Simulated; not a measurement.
# Angle-resolved view of the (110) face of bcc Ta (6-atom slab), part 2 of 3

Aim: the bands that angle-resolved photoemission would see on the (110) face of bcc Ta (6-atom slab), and the vacuum level. Spin–orbit coupling is left out of the bands unless a step names it.

DFT, PBEsol, plane-wave PAW, scalar-relativistic; PAW set soft_1.

So far. Step 2 (The crystal that the slab is cut from): At -2.3 GPa the cell is away from the equilibrium volume of this level: left free, it would shrink.

### 4. Bands by layer (continued)

A(k,E), top over k along the path and E. Zero: Fermi level.

Ten even steps from '_' (0.01 eV⁻¹) to '@' (2.56 eV⁻¹), each cell a mean:
```
::==..__..--::------__..--..__==--::------::--::------..__::
..::--....::==++++::__::..::__::::..::::......==++++==__..::
....==--::::******....::--::..::----::::::....==****--__::--
::::::++====******==::--::--::--====++++**----++******..--::
..::::----**==++++##**------====--::--++++****++++++**##==--
....--****++**++**%%%%--::--**==--::::==**@@****++++**@@++::
----++****++--::--++**++--++%%==----::====##**==::--==****==
::====##%%++========++##@@%%##++----++****++++========++**%%
..--**##**==::..........::::::**----**++==::--::::........::
::==##==::::________..____..::==----====----..________....__
::++##--::..______..::......::==++++**++--::::________..::..
++##::::..::______::::::----::--++**++++==::::..____..::::--
##==__..::....____::::------==::::::::..--::::..____::::::--
==..____....::__::::::==++==--::::::______::..::....::..--++
..______....::--::..::--::::__......______......----....--::
__________....::....::____________________......::::..::..__
__________............______________________............____
__________..........________________________............____
__________..........__________________________........______
____________..__....__________________________::__....______
____________..::..____________________________..::::________
______________....______________________________....________
```
Columns: k along the path (Å⁻¹) from 0 to 7.16 (not evenly spaced); rows upwards: E (eV) from -7.7 to 1.71.

A(k,E), middle over k along the path and E. Zero: Fermi level.

Ten even steps from '_' (0.01 eV⁻¹) to '@' (2.51 eV⁻¹), each cell a mean:
```
..........::..::::______--..__::--::--::::......::::..____::
....__....::------____::..::__::::..::::......------::__..::
......::::::++%%++....::::::..::::::..::......==%%##::__::::
----..::--==++####==::--::--::--::::::::--::==++####**::--::
..::::----==++==**%%##------++--::::----++**++++==++##@@++--
..::==++++==++--==%%##==::--##==--::==****%%****====**@@++--
::--**######==----++##++--++%%**==----**++**##++----==****--
--==++%%@@**::::::--++%%@@%%##==::--****##**++--::::--==##@@
..--****==--..........::::::::--::::======--::............::
::++##--::::________........::----------::::..________......
--==##==....______..::::....::++******==::..::________::::..
++++----..::______::..::----::--++******==......____..::::--
++++__::::....__..::..::::::--::..::::..==::....____::....::
==..____....::..::....--====++--..::..__..--..::....::..::==
..______::..::--::..::==--::..::::::______......----....==--
________............::..________..________............::..__
__________............______________________............____
__________..........________________________............____
__________..__......________________________..__......______
__________..______..__________________________..____::______
____________......____________________________........______
____________..::..______________________________::::________
```
Columns: k along the path (Å⁻¹) from 0 to 7.16 (not evenly spaced); rows upwards: E (eV) from -7.7 to 1.71.

Peaks of A(k,E) at the labelled points: for each region the eleven nearest the zero at most, each over 6 % of that point's highest, and the highest may be left out; weight and spread sum the levels within three half widths or 0.3 eV, so near peaks share levels. Peaks of the spectral function, the first 40 of 104 rows:

| point | weight on | E (eV) | A (1/eV) | weight near the peak | rms spread of levels (eV) |
| --- | --- | --- | --- | --- | --- |
| (½,0) | total | -3.78 | 6.189 | 6 | 0.29 |
| (½,0) | total | -3.14 | 4.671 | 4 | 0.202 |
| (½,0) | total | -2.42 | 2.264 | 1 | 0 |
| (½,0) | total | -1.5 | 2.476 | 3 | 0.229 |
| (½,0) | total | -1.14 | 3.049 | 3 | 0.229 |
| (½,0) | total | 0.3 | 3.393 | 2 | 0.024 |
| (½,0) | top | -3.78 | 2.174 | 2.162 | 0.277 |
| (½,0) | top | -2.42 | 0.698 | 0.303 | 0 |
| (½,0) | top | -1.04 | 1.117 | 1.033 | 0.223 |
| (½,0) | top | 0.3 | 0.998 | 0.578 | 0.024 |
| (½,0) | middle | -4.26 | 1.068 | 1.456 | 0.232 |
| (½,0) | middle | -3.8 | 1.85 | 1.674 | 0.285 |
| (½,0) | middle | -3.1 | 1.791 | 1.16 | 0.141 |
| (½,0) | middle | -2.42 | 0.868 | 0.394 | 0 |
| (½,0) | middle | -1.52 | 0.994 | 0.932 | 0.211 |
| (½,0) | middle | -1.2 | 0.922 | 0.932 | 0.211 |
| (½,0) | middle | 0.3 | 1.397 | 0.843 | 0.024 |
| Γ | total | -6.16 | 1.818 | 1 | 0 |
| Γ | total | -5.18 | 2.051 | 2 | 0.259 |
| Γ | total | -4.6 | 2.866 | 3 | 0.298 |
| Γ | total | -1.56 | 3.282 | 3 | 0.291 |
| Γ | total | -0.96 | 2.73 | 5 | 0.441 |
| Γ | total | -0.4 | 5.354 | 4 | 0.246 |
| Γ | total | 0.66 | 6.639 | 8 | 0.337 |
| Γ | total | 1.08 | 4.307 | 6 | 0.35 |
| Γ | total | 1.58 | 2.652 | 3 | 0.228 |
| Γ | top | -6.16 | 0.584 | 0.316 | 0 |
| Γ | top | -5.18 | 0.722 | 0.788 | 0.258 |
| Γ | top | -4.64 | 0.987 | 1.001 | 0.286 |
| Γ | top | -1.56 | 1.286 | 1.028 | 0.254 |
| Γ | top | -0.94 | 0.804 | 1.892 | 0.468 |
| Γ | top | -0.42 | 2.053 | 1.428 | 0.208 |
| Γ | top | 0.32 | 1.77 | 1.728 | 0.203 |
| Γ | top | 0.66 | 1.957 | 2.629 | 0.358 |
| Γ | top | 1.12 | 1.707 | 2.063 | 0.337 |
| Γ | middle | -7.2 | 0.32 | 0.621 | 0.24 |
| Γ | middle | -6.16 | 0.649 | 0.368 | 0 |
| Γ | middle | -5.18 | 0.606 | 0.423 | 0.238 |
| Γ | middle | -4.5 | 1.092 | 0.703 | 0.072 |
| Γ | middle | -1.62 | 0.745 | 0.396 | 0.054 |

The DOS has structure finer than the step of the table below, so its rows give means over 0.5 eV, whole bins alone (the curve runs from -9.57 to 1.43 eV). Peaks (eV: height): total -2.98: 6.59, -1.38: 11.5, -0.47: 10.7; Ta 5d -2.98: 5.56, -1.38: 11.0, -0.47: 9.12; Ta 6s -5.78: 0.812, -4.17: 1.48, -0.47: 1.07; Ta 6p* -2.98: 0.133, -1.38: 0.270, 0.33: 0.531.

* holds the states left over by the projection beside any projected weight of its own. The DOS by E, zero at the Fermi level; means over each step; values in states/eV/cell:

| E (eV) | total | Ta 5d | Ta 6s | Ta 6p* |
| --- | --- | --- | --- | --- |
| -8.5 | 0 | 0 | 0 | 0 |
| -8.0 | 0.0252 | 3.7e-5 | 0.0249 | 2.3e-4 |
| -7.5 | 0.199 | 8.6e-4 | 0.195 | 0.00274 |
| -7.0 | 0.394 | 0.00622 | 0.380 | 0.00849 |
| -6.5 | 0.480 | 0.0167 | 0.450 | 0.0133 |
| -6.0 | 0.699 | 0.0509 | 0.627 | 0.0217 |
| -5.5 | 0.858 | 0.105 | 0.724 | 0.0286 |
| -5.0 | 1.23 | 0.274 | 0.921 | 0.0392 |
| -4.5 | 2.46 | 1.14 | 1.26 | 0.0560 |
| -4.0 | 3.85 | 2.40 | 1.38 | 0.0741 |
| -3.5 | 4.75 | 3.55 | 1.11 | 0.0881 |
| -3.0 | 6.17 | 5.16 | 0.896 | 0.122 |
| -2.5 | 3.68 | 3.25 | 0.352 | 0.0820 |
| -2.0 | 3.25 | 3.04 | 0.140 | 0.0778 |
| -1.5 | 9.90 | 9.49 | 0.185 | 0.226 |
| -1.0 | 8.18 | 7.61 | 0.333 | 0.231 |
| -0.5 | 9.76 | 8.40 | 0.904 | 0.453 |
| 0.0 | 7.75 | 6.56 | 0.694 | 0.498 |
| 0.5 | 4.99 | 4.12 | 0.406 | 0.470 |
| 1.0 | 3.16 | 2.52 | 0.248 | 0.395 |

Sums over each group's atoms; a table of it gives point samples, which can step over narrow peaks. Table of DOS of the group by E, zero at the Fermi level; 7 of 10 lines; values in states/eV:

| E (eV) | other layers: Ta 5d | layer 1: Ta 5d | layer 3: Ta 5d | middle: Ta 5d | layer 2: Ta 5d | other layers: Ta 6s | layer 1: Ta 6s |
| --- | --- | --- | --- | --- | --- | --- | --- |
| -9.53 | 0 | 0 | 0 | 0 | 0 | 0 | 0 |
| -9.12 | 0 | 0 | 0 | 0 | 0 | 0 | 0 |
| -8.72 | 0 | 0 | 0 | 0 | 0 | 0 | 0 |
| -8.32 | 0 | 0 | 0 | 0 | 0 | 0 | 0 |
| -7.72 | 9.8e-5 | 6.4e-5 | 1.3e-5 | 1.3e-5 | 3.4e-5 | 0.0321 | 0.00812 |
| -7.33 | 6.1e-4 | 3.7e-4 | 1.6e-4 | 1.6e-4 | 2.4e-4 | 0.0599 | 0.0164 |
| -6.92 | 0.00256 | 0.00142 | 0.00108 | 0.00108 | 0.00114 | 0.141 | 0.0476 |
| -6.53 | 0.00406 | 0.00224 | 0.00262 | 0.00262 | 0.00183 | 0.141 | 0.0478 |
| -6.12 | 0.0113 | 0.00700 | 0.00720 | 0.00720 | 0.00431 | 0.191 | 0.0819 |
| -5.72 | 0.0248 | 0.0130 | 0.0159 | 0.0159 | 0.0118 | 0.255 | 0.114 |
| -5.12 | 0.0671 | 0.0336 | 0.0385 | 0.0385 | 0.0335 | 0.282 | 0.139 |
| -4.72 | 0.155 | 0.0671 | 0.0856 | 0.0856 | 0.0875 | 0.354 | 0.173 |
| -4.33 | 0.540 | 0.182 | 0.382 | 0.382 | 0.358 | 0.451 | 0.210 |
| -3.92 | 0.858 | 0.321 | 0.394 | 0.394 | 0.536 | 0.458 | 0.238 |
| -3.52 | 1.14 | 0.432 | 0.522 | 0.522 | 0.710 | 0.369 | 0.205 |
| -3.12 | 1.84 | 0.767 | 0.794 | 0.794 | 1.07 | 0.355 | 0.221 |
| -2.52 | 1.03 | 0.473 | 0.570 | 0.570 | 0.553 | 0.118 | 0.0826 |
| -2.12 | 0.810 | 0.444 | 0.363 | 0.363 | 0.366 | 0.0517 | 0.0396 |
| -1.73 | 2.16 | 0.990 | 0.892 | 0.892 | 1.17 | 0.0649 | 0.0494 |
| -1.32 | 3.52 | 1.70 | 1.79 | 1.79 | 1.82 | 0.0851 | 0.0521 |
| -0.93 | 2.18 | 1.28 | 1.17 | 1.17 | 0.892 | 0.129 | 0.0898 |
| -0.53 | 2.98 | 1.88 | 1.47 | 1.47 | 1.09 | 0.374 | 0.256 |
| 0.07 | 2.10 | 1.19 | 1.06 | 1.06 | 0.908 | 0.250 | 0.174 |
| 0.47 | 1.49 | 0.934 | 0.555 | 0.555 | 0.558 | 0.157 | 0.117 |
| 0.88 | 0.973 | 0.617 | 0.322 | 0.322 | 0.356 | 0.0991 | 0.0777 |
| 1.27 | 1.02 | 0.672 | 0.296 | 0.296 | 0.348 | 0.0911 | 0.0679 |

This run's widths, added to any smearing of the DOS itself: Gaussian 0.6 eV, Lorentzian 0.1 eV plus 0.08 an eV of depth. Intensity against binding energy, zero at the Fermi level; values in % of the maximum within 13 eV:

| binding energy (eV) | 21.2 eV | 60 eV | 1486.7 eV | 5950 eV | 8047.8 eV |
| --- | --- | --- | --- | --- | --- |
| -1.0 | 2.08 | 2.10 | 2.11 | 2.17 | 2.21 |
| -0.5 | 7.12 | 7.21 | 7.21 | 7.40 | 7.52 |
| 0.0 | 48.2 | 49.0 | 48.8 | 50.1 | 50.9 |
| 0.5 | 93.0 | 95.1 | 93.6 | 95.6 | 96.8 |
| 1.0 | 96.3 | 97.2 | 96.4 | 96.9 | 97.2 |
| 1.5 | 92.8 | 92.5 | 92.8 | 92.7 | 92.6 |
| 2.0 | 51.9 | 52.1 | 52.0 | 52.4 | 52.6 |
| 2.5 | 43.8 | 43.6 | 44.6 | 45.9 | 46.8 |
| 3.0 | 50.4 | 50.0 | 52.1 | 54.7 | 56.4 |
| 3.5 | 40.9 | 40.6 | 43.1 | 46.9 | 49.2 |
| 4.0 | 27.4 | 27.1 | 30.0 | 34.5 | 37.2 |
| 4.5 | 15.2 | 15.0 | 17.7 | 21.9 | 24.6 |
| 5.0 | 6.81 | 6.90 | 8.79 | 12.3 | 14.5 |
| 5.5 | 3.36 | 3.51 | 4.95 | 7.77 | 9.55 |
| 6.0 | 1.93 | 2.07 | 3.22 | 5.51 | 6.96 |
| 6.5 | 1.20 | 1.32 | 2.20 | 3.98 | 5.10 |
| 7.0 | 0.808 | 0.895 | 1.55 | 2.87 | 3.71 |
| 7.5 | 0.581 | 0.633 | 1.04 | 1.87 | 2.39 |
| 8.0 | 0.443 | 0.467 | 0.672 | 1.08 | 1.34 |
| 8.5 | 0.356 | 0.366 | 0.465 | 0.660 | 0.783 |
| 9.0 | 0.295 | 0.300 | 0.360 | 0.477 | 0.550 |
| 9.5 | 0.249 | 0.253 | 0.295 | 0.376 | 0.427 |

Maxima picked by a test of local sharpness, so broad peaks and shoulders can be missing; peaks within 0.45 eV of a curve's cut are left out. Valence peaks, by row:

| photon energy (eV) | binding energy (eV) | height (% of the maximum within 13 eV) | main shell | its share (%) |
| --- | --- | --- | --- | --- |
| 21.2 | 3 | 50.56 | Ta 5d | 99.79 |
| 21.2 | 1.25 | 100 | Ta 5d | 99.85 |
| 60 | 3 | 50.14 | Ta 5d | 99.3 |
| 60 | 1.25 | 100 | Ta 5d | 99.8 |
| 60 | 0.65 | 96.98 | Ta 5d | 99.6 |
| 1487 | 3 | 52.18 | Ta 5d | 96.21 |
| 1487 | 1.25 | 100 | Ta 5d | 99.11 |
| 1487 | 0.65 | 95.26 | Ta 5d | 98.05 |
| 5950 | 3 | 54.86 | Ta 5d | 90.23 |
| 5950 | 1.25 | 100 | Ta 5d | 97.66 |
| 5950 | 0.6 | 96.94 | Ta 5d | 94.67 |
| 8048 | 3.05 | 56.61 | Ta 5d | 86.3 |
| 8048 | 1.25 | 100 | Ta 5d | 96.78 |
| 8048 | 0.6 | 98.08 | Ta 5d | 92.71 |

The planar mean, electrostatic potential oscillates, so the rows of the table below give means over windows of 2.26 Å about each position, cut where the curve ends. Its maxima inside the range that stand out by 2 % of the span (Å: eV): 7.8: -2.43, 10.0: -1.52, 12.3: -1.21, 14.7: -1.52, 16.9: -2.43. Its minima: 6.7: -18.3, 8.9: -18.1, 11.1: -17.9, 13.6: -17.9, 15.8: -18.1, 18.0: -18.3.

From the Fermi level. Table of planar mean, electrostatic potential by z; means over each step:

| z (Å) | planar mean, electrostatic potential (eV) |
| --- | --- |
| 1.13 | 4.80 |
| 3.39 | 4.72 |
| 5.65 | -4.65 |
| 7.91 | -10.5 |
| 10.17 | -9.58 |
| 12.43 | -9.25 |
| 14.69 | -9.58 |
| 16.95 | -10.5 |
| 19.21 | -2.83 |
| 21.47 | 4.75 |
| 23.73 | 4.80 |

Shapes are the site's partial DOS without matrix elements, which overweights lines from ligand s bands. Intensity, Ta L-beta5 against emission energy less the core level's binding energy, zero at the Fermi level; read off at these points:

| emission energy less the core level's binding energy (eV) | intensity, Ta L-beta5 (% of the unpolarised maximum) |
| --- | --- |
| -9.5 | 12.3 |
| -9.0 | 13.9 |
| -8.5 | 16.0 |
| -8.0 | 18.4 |
| -7.5 | 21.4 |
| -7.0 | 25.2 |
| -6.5 | 29.7 |
| -6.0 | 35.3 |
| -5.5 | 42.0 |
| -5.0 | 49.8 |
| -4.5 | 58.6 |
| -4.0 | 67.8 |
| -3.5 | 77.0 |
| -3.0 | 85.5 |
| -2.5 | 92.7 |
| -2.0 | 97.8 |
| -1.5 | 100.0 |
| -1.0 | 98.1 |
| -0.5 | 92.1 |
| 0.0 | 82.6 |
| 0.5 | 71.2 |
| 1.0 | 59.8 |

Sums over each group's atoms; left-over states aren't shared out by site. Site centres, by row:

| group | element | shell | occupied states | centre of occupied part (eV) | centre up to the window's top (eV) |
| --- | --- | --- | --- | --- | --- |
| layer 1 | Ta | 6s | 0.9327 | -3.413 | -2.858 |
| layer 1 | Ta | 5d | 3.981 | -1.606 | -1.082 |
| layer 2 | Ta | 6s | 0.8095 | -4.203 | -3.906 |
| layer 2 | Ta | 5d | 3.993 | -1.966 | -1.558 |
| layer 3 | Ta | 6s | 0.822 | -4.021 | -3.699 |
| layer 3 | Ta | 5d | 4.018 | -1.766 | -1.398 |
| middle | Ta | 6s | 0.822 | -4.021 | -3.699 |
| middle | Ta | 5d | 4.018 | -1.766 | -1.398 |
| other layers | Ta | 6s | 1.742 | -3.78 | -3.323 |
| other layers | Ta | 5d | 7.974 | -1.786 | -1.309 |

Recipe: projected DOS times atomic cross section and asymmetry factor (unpolarised light, 60° from the beam), occupied states only, Fermi edge at 300 K, a Lorentzian width of 0.1 eV growing by 0.08 eV per eV of binding energy, and a resolution of 0.6 eV. Each atom is damped by exp[−depth/(λ cos θ)], θ = 0° from the normal, λ from the universal curve. The files freeze Ta 4f, so the spectra stop above those lines. Curves are cut 10 eV under the photon energy, above any shell that the free atom's threshold puts out of reach, or at the lower edge of the window: 9.6 eV at 21.2 eV, 9.6 eV at 60 eV, 9.6 eV at 1486.7 eV, 9.6 eV at 5950 eV and 9.6 eV at 8047.8 eV. A star in tables and legends marks shells that hold the states left over by the projection (1.6 % of the filled ones), a stand-in for orbitals that the files don't project on. Matrix elements of the solid and inelastic losses aren't modelled, nor non-dipole terms, which matter above 3 keV.

How the area divides among the shells (%):

| shell | 21.2 eV | 60 eV | 1486.7 eV | 5950 eV | 8047.8 eV |
| --- | --- | --- | --- | --- | --- |
| Ta 6s | 0.1 | 0.7 | 3.9 | 10.0 | 13.6 |
| Ta 5d | 99.7 | 99.2 | 95.9 | 89.4 | 85.7 |

Regions along c: top from 14.7 to 22.0 Å, middle from 10.0 to 14.7 Å.

States with weight above 0.08 nearest the zero at (½,0) of the zone, within the window kept, -7.8 to 1.7 eV (levels that the program groups as degenerate share a row):

| E (eV) | weight, total | weight, top | weight, middle |
| --- | --- | --- | --- |
| -3.58 | 1.00 | 0.46 | 0.08 |
| -3.34 | 1.00 | 0.43 | 0.14 |
| -3.12 | 1.00 | 0.28 | 0.44 |
| -3.07 | 1.00 | 0.25 | 0.50 |
| -2.41 | 1.00 | 0.30 | 0.39 |
| -1.53 | 1.00 | 0.27 | 0.46 |
| -1.18 | 1.00 | 0.32 | 0.35 |
| -0.98 | 1.00 | 0.44 | 0.12 |
| 0.28 | 1.00 | 0.29 | 0.42 |
| 0.33 | 1.00 | 0.29 | 0.42 |

States with weight above 0.08 nearest the zero at Γ of the zone, within the window kept, -7.8 to 1.7 eV (levels that the program groups as degenerate share a row):

| E (eV) | weight, total | weight, top | weight, middle |
| --- | --- | --- | --- |
| -0.97 | 1.00 | 0.23 | 0.55 |
| -0.49 | 1.00 | 0.43 | 0.14 |
| -0.38 | 1.00 | 0.47 | 0.05 |
| -0.38 | 1.00 | 0.30 | 0.40 |
| 0.23 | 1.00 | 0.16 | 0.69 |
| 0.23 | 1.00 | 0.43 | 0.13 |
| 0.42 | 1.00 | 0.33 | 0.33 |
| 0.63 | 1.00 | 0.24 | 0.53 |
| 0.70 | 1.00 | 0.29 | 0.43 |
| 0.70 | 1.00 | 0.28 | 0.44 |

States with weight above 0.08 nearest the zero at (0,½) of the zone, within the window kept, -7.8 to 1.7 eV (levels that the program groups as degenerate share a row):

| E (eV) | weight, total | weight, top | weight, middle |
| --- | --- | --- | --- |
| -4.33 | 2.00 | 0.54 | 0.92 |
| -3.92 | 2.00 | 0.84 | 0.32 |
| -3.26 | 2.00 | 0.64 | 0.71 |
| -1.54 | 2.00 | 0.47 | 1.05 |
| -1.42 | 2.00 | 0.80 | 0.41 |
| -1.35 | 2.00 | 0.70 | 0.60 |
| -0.33 | 2.00 | 0.64 | 0.72 |
| 0.52 | 2.00 | 0.68 | 0.63 |
| 1.50 | 2.00 | 0.71 | 0.58 |

States with weight above 0.08 nearest the zero at (½,½) of the zone, within the window kept, -7.8 to 1.7 eV (levels that the program groups as degenerate share a row):

| E (eV) | weight, total | weight, top | weight, middle |
| --- | --- | --- | --- |
| -4.33 | 2.00 | 0.54 | 0.92 |
| -3.92 | 2.00 | 0.84 | 0.32 |
| -3.26 | 2.00 | 0.64 | 0.71 |
| -1.54 | 2.00 | 0.47 | 1.05 |
| -1.42 | 2.00 | 0.80 | 0.41 |
| -1.35 | 2.00 | 0.70 | 0.60 |
| -0.33 | 2.00 | 0.64 | 0.72 |
| 0.52 | 2.00 | 0.68 | 0.63 |
| 1.50 | 2.00 | 0.71 | 0.58 |

The largest force component on a free atom is 0.010 eV/Å, so the atoms are at rest for these settings too. At the Fermi level the DOS is 7.67 states/eV a cell, and on the broadened curves Ta 5d holds 84 % of the total there.

Cost of the run (SCF, states at listed k-points and DOS, PBEsol, Ta, 6 atoms, k-mesh 22×22×1, cutoff 420 eV): 84 s of wall time on 4 threads of AMD EPYC (Zen 3), shared host.

(Continued in part 3 of 3.)

[Logs are printed without paths, hosts, clocks, repeated set-up lines and the standing remarks that a program may print on its own settings, such as how far it seeks lower states.]

[Hosts, paths, dates, database ids (printed as entryN), source tags and the programs' standing remarks are cut or masked in the printed files.]

[Maps of the electrostatic potential energy from the program leave out the sawtooth potential of an applied field or a dipole correction, so their vacuum need not be flat; work functions include it.]
